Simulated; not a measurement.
## Lattice dynamics of YN (P6_3/mmc)

Wanted: phonon frequencies of YN (P6_3/mmc) and what follows from them.

Method: DFT PBEsol, scalar-relativistic, plane waves, PseudoDojo norm-conserving pseudopotentials.

This is a report of a sequence of runs, with most program output left out.

### 1. Starting point

It takes space group P6_3/mmc (No. 194, hexagonal). The conventional cell has a = 4.040 Å, b = 4.040 Å, c = 4.930 Å, α = 90.00°, β = 90.00°, γ = 120.00°. Nearest to Y lie 5 N at 2.33 to 2.46 Å. Nearest to N lie 5 Y at 2.33 to 2.46 Å. Farther neighbours and most contacts between anions are not listed.

As a file:

```
Y N
1.0
     4.03987    0.00000    0.00000
    -2.01994    3.49863    0.00000
     0.00000    0.00000    4.92983
Y N
2 2
Direct
  0.33333 0.66667 0.75000
  0.66667 0.33333 0.25000
  0.33333 0.66667 0.25000
  0.66667 0.33333 0.75000
```

### 2. Relaxation

The cell and atoms are relaxed, since residual forces and stress would shift the frequencies.

The input, input.yaml:

```yaml
crystal:
  lattice:
    - [4.0398704122, 0.0, 0.0]
    - [-2.0199352061, 3.498630405, 0.0]
    - [0.0, 0.0, 4.929834]
  atoms:
    - { symbol: "Y", position: [0.33333333, 0.66666667, 0.75] }
    - { symbol: "Y", position: [0.66666667, 0.33333333, 0.25] }
    - { symbol: "N", position: [0.33333333, 0.66666667, 0.25] }
    - { symbol: "N", position: [0.66666667, 0.33333333, 0.75] }
kpoints:
  mp_grid: { grid: [6, 6, 6] }
hamiltonian:
  xc: pbesol
  pseudopotentials: { kind: nc, accuracy: standard }
scf:
  occupations: { method: gaussian, width: 0.02 }
output:
  forces: true
  stress: true
  eigenvalues: true
relax:
  adjacent_minimum: "off"
  f_tol: 0.005
  max_steps: 80
  cell: { stress_tol: 0.05 }
```

Launch:

```
$ dft run input.yaml --threads 4 --pin off --max-ram 7168MiB --backend cpu --events-out ev --progress --plain --runs-dir out
```

Elapsed: 74 s, on 4 threads of Arm Neoverse N1, shared host; peak memory 0.56 GiB; 1.7 min of CPU time.

The steps of the relaxation:

```csv
step,energy less that of the first step (eV),largest force component (eV/Å),pressure (GPa),volume (Å³)
1,0.0000,0.0000,-4.91,69.68
2,-0.0028,0.0000,5.28,64.78
3,-0.0413,0.0000,-0.33,67.23
4,-0.0415,0.0000,-0.03,67.09
5,-0.0415,0.0000,0.00,67.07
6*,-0.0414,0.0000,0.00,67.07
```

Relaxation steps marked * repeat the geometry before them on a plane-wave basis chosen anew for their cell, so energy and pressure can jump there.

The run keeps the 24 symmetry operations that it works with, so distortions that break them were not tested.

```
conventional cell, symmetrised  before  after  change
                         a (Å)   4.040  3.990  -1.2 %
                         b (Å)   4.040  3.990  -1.2 %
                         c (Å)   4.930  4.865  -1.3 %
              volume (Å³/atom)   17.42  16.77  -3.7 %
```

The relaxed structure:

```cif
data_structure
_symmetry_space_group_name_H-M 'P 1'
_symmetry_Int_Tables_number 1
_cell_length_a 3.9896
_cell_length_b 3.9896
_cell_length_c 4.8654
_cell_angle_alpha 90.000
_cell_angle_beta 90.000
_cell_angle_gamma 120.000
_cell_volume 67.07
loop_
_atom_site_label
_atom_site_type_symbol
_atom_site_fract_x
_atom_site_fract_y
_atom_site_fract_z
_atom_site_occupancy
Y1 Y 0.33333 0.66667 0.75000 1
Y2 Y 0.66667 0.33333 0.25000 1
N3 N 0.33333 0.66667 0.25000 1
N4 N 0.66667 0.33333 0.75000 1
```

Numbers from this step:

```
pressure           : -0.001566 GPa
gap on the k-mesh  : 0.6128 eV
volume per atom    : 16.77 Å³
direct gap on mesh : 0.8655 eV
```

In this step the volume went from 17.42 to 16.77 Å³/atom.

### 3. Tight relaxation

Phonons need a cell at rest on their own settings, so the relaxation is repeated with tight tolerances on forces and stress on the k mesh and occupations of the first response run.

input.yaml, the sections that differ from step 2:

```yaml
crystal:
  lattice:
    - [3.9896128847, 0.0, 0.0]
    - [-1.9948064423, 3.4551061094, 0.0]
    - [0.0, 0.0, 4.8653687482]
  atoms:
    - { symbol: "Y", position: [0.3333333333, 0.6666666667, 0.75] }
    - { symbol: "Y", position: [0.6666666667, 0.3333333333, 0.25] }
    - { symbol: "N", position: [0.3333333333, 0.6666666667, 0.25] }
    - { symbol: "N", position: [0.6666666667, 0.3333333333, 0.75] }
scf:
  occupations: { method: fixed }
relax:
  adjacent_minimum: "off"
  f_tol: 0.001
  max_steps: 60
  cell: { stress_tol: 0.01 }
# kpoints, hamiltonian, output: as in step 2
```

Elapsed: 25 s, on 4 threads; peak memory 0.54 GiB.

Little changed from the start: no atom moved by 0.005 Å and no cell edge by 0.1 %.

Numbers from this step:

* pressure: -0.001562 GPa

The forces vanish by symmetry and the pressure is -0.002 GPa, within the tolerances set. The cell now holds 16.77 Å³/atom.

### 4. Zone-centre response

The zone centre is the only wavevector solved here; it holds the modes that light can see, as far as symmetry allows. The response to a homogeneous field gives the Born charges and the dielectric tensor, and its change with displacement the Raman tensors.

input.yaml: that of step 3 with these lines changed.

```diff
@@ -18,9 +18,7 @@
 output:
-  forces: true
-  stress: true
   eigenvalues: true
-relax:
-  adjacent_minimum: "off"
-  f_tol: 0.001
-  max_steps: 60
-  cell: { stress_tol: 0.01 }
+phonons:
+  method: dfpt
+  dielectric: true
+  rigid_motions: translations
+  raman: true
```

Wall time 58 min (4 threads); peak memory 2.9 GiB.

The run was cut off at the time limit after its SCF cycle had converged; no result of it is taken.

The program's message: “Warning: RAYON_NUM_THREADS=4 ignore”

### 5. Zone-centre response

The zone centre is the only wavevector solved here; it holds the modes that light can see, as far as symmetry allows. No field response is asked.

input.yaml: that of step 4 with these lines changed.

```diff
@@ -21,4 +21 @@
   method: dfpt
-  dielectric: true
-  rigid_motions: translations
-  raman: true
```

The job ended after 53 s (4 threads; peak memory 1.2 GiB).

This step gave:

```
sum-rule residual before enforcement                    : 1.67e-4 eV/Å²
point group                                             : 6/mmm
highest optical mode at the zone centre (no LO-TO term) : 438.5 cm⁻¹
lowest optical zone-centre mode                         : 117.5 cm⁻¹
```

Without the LO-TO term. Patterns of degenerate modes are one choice out of their space. Modes at Γ, with each element's share of the kinetic energy:

```csv
mode,frequency (cm⁻¹),symmetry,Y %,N %
1,0.0,acoustic,86,14
2,0.0,acoustic,86,14
3,0.0,acoustic,86,14
4,117.5,A2u,14,86
5,186.5,E2g,94,6
6,186.5,E2g,94,6
7,236.7,B1g,94,6
8,395.7,B1g,6,94
9,435.8,E1u,14,86
10,435.8,E1u,14,86
11,438.5,E2g,6,94
12,438.5,E2g,6,94
```

Displacements in mode 4 (117.5 cm⁻¹), the largest set to 1:
```
Y1   0.00  0.00 -0.16
Y2   0.00  0.00 -0.16
N3   0.00  0.00  1.00
N4   0.00  0.00  1.00
```

Displacements in mode 11 (438.5 cm⁻¹), the largest set to 1:
```
Y1  -0.10  0.00  0.00
Y2   0.10  0.00  0.00
N3  -1.00  0.00  0.00
N4   1.00  0.00  0.00
```

Before it was imposed, the acoustic sum rule was missed by 1.7e-4 eV/Å². Small misses are needed for a sound result but don't prove that mesh and cutoff are converged. The lowest optical mode is real, 118 cm⁻¹.

### 6. Isotope substitution

An isotope changes the mass and not the force constants, so no new electronic calculation is needed; the shifts show which modes move this element.

The same force constants with the mass of N changed from 14.007 to 15.000 u (phonopy, no LO-TO term). Both lists are sorted by frequency; levels can cross, so a row need not hold one and the same mode. Modes under 3 cm⁻¹ are left out. Isotope shifts, by row:

```
    q  rank  natural mass (cm⁻¹)  changed mass (cm⁻¹)
0 0 0     4                117.5                114.1
0 0 0     5                186.5                186.2
0 0 0     6                186.5                186.2
0 0 0     7                236.7                236.2
0 0 0     8                395.7                383.2
0 0 0     9                435.8                423.1
0 0 0    10                435.8                423.1
0 0 0    11                438.5                424.6
0 0 0    12                438.5                424.6
```

A mode of this element alone would shift by -3.37 %. The highest zone-centre frequency without the field goes from 438.5 to 424.6 cm⁻¹ (-3.2 %). The product of the frequency ratios over all optical modes at Γ is 0.826; the product rule, (m/m′)^(3k/2) (M′/M)^(3/2) with k = 2 such atoms and M the mass of the cell, gives 0.826.

### 7. What came out

```
space group after relaxation (within 0.01 Å)            : P6_3/mmc
volume per atom                                         : 16.8 Å³
gap on the k-mesh                                       : 0.613 eV
highest optical mode at the zone centre (no LO-TO term) : 438 cm⁻¹
lowest optical zone-centre mode                         : 118 cm⁻¹
imaginary modes at Γ (the only wavevector solved)       : none
```

The structure is stable against zone-centre distortions, since no mode there is imaginary; runs at other wavevectors are not part of this account. Without the field, the optical modes at Γ span 118 to 438 cm⁻¹. The dispersion is not part of this account. The highest mode in this list at Γ, 438.5 cm⁻¹, is mostly motion of N (94 % of the kinetic energy). These are harmonic frequencies at zero temperature: anharmonic shifts, linewidths and thermal expansion are left out.

[Logs are printed without paths, hosts, clocks, repeated set-up lines and the standing remarks that a program may print on its own settings, such as how far it seeks lower states.]

[Hosts, paths, dates, database ids (printed as entryN), source tags and the programs' standing remarks are cut or masked in the printed files.]
